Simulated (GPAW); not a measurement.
Two runs on CsPbCl3 (Pm-3m).

```xyz
5
Lattice="5.6050 0.0000 0.0000 0.0000 5.6050 0.0000 0.0000 0.0000 5.6050" Properties=species:S:1:pos:R:3 pbc="T T T"
Cs    0.0000    0.0000    0.0000
Pb    2.8025    2.8025    2.8025
Cl    2.8025    2.8025    0.0000
Cl    0.0000    2.8025    2.8025
Cl    2.8025    0.0000    2.8025
```

The cell and positions come from the Crystallography Open Database and are kept as given unless a step says otherwise. Spin-orbit coupling is left out unless a run names it.

The first (GPAW, G0W0 on PBE, PAW, 4×4×4 mesh, 286 bands, screening to 80 eV, Godby-Needs plasmon pole) moved the gap on the mesh from 1.87 eV to 2.84 eV.

Q: What gap does the second give (GPAW, G0W0 with rALDA vertex on PBE, PAW, 4×4×4 mesh, 132 bands, screening to 48 eV, Godby-Needs plasmon pole)?

2.88 eV, that is +0.03 eV from the first. 

These stock PAW sets were not made for GW.

In the G0W0 with rALDA vertex run levels were corrected at 2 k points alone, so a gap called «on the mesh» is the least over those, and an edge elsewhere would be missed.

Wall times in the study that this comes from, which may hold more runs than are used here (GPAW, PBE, CsPbCl3, 5 atoms, k-mesh 4×4×4, cutoff 450 eV), all on 4 MPI ranks of Intel Xeon 6975P-C (Granite Rapids), shared host:

| run | bands | screening cutoff | frequencies | wall time |
| --- | --- | --- | --- | --- |
| states at fixed density | 296 | – | – | 96 s |
| GW | 286 | 80 eV | plasmon pole | 25 min |
| GW | 132 | 48 eV | plasmon pole | 5.2 min |

Each time is that of one step. Some steps read the files of earlier runs, which need not all be listed here.

[Paths, hosts, dates, memory and timing lines, banners, echoed tables and standing remarks are left out of the program output.]

[Logs are printed without paths, hosts, clocks, repeated set-up lines and the standing remarks that a program may print on its own settings, such as how far it seeks lower states.]

[Runs of the session that timed out or met a known fault of the program may be left out.]

[Hosts, paths, dates, database ids (printed as entryN), source tags and the programs' standing remarks are cut or masked in the printed files.]
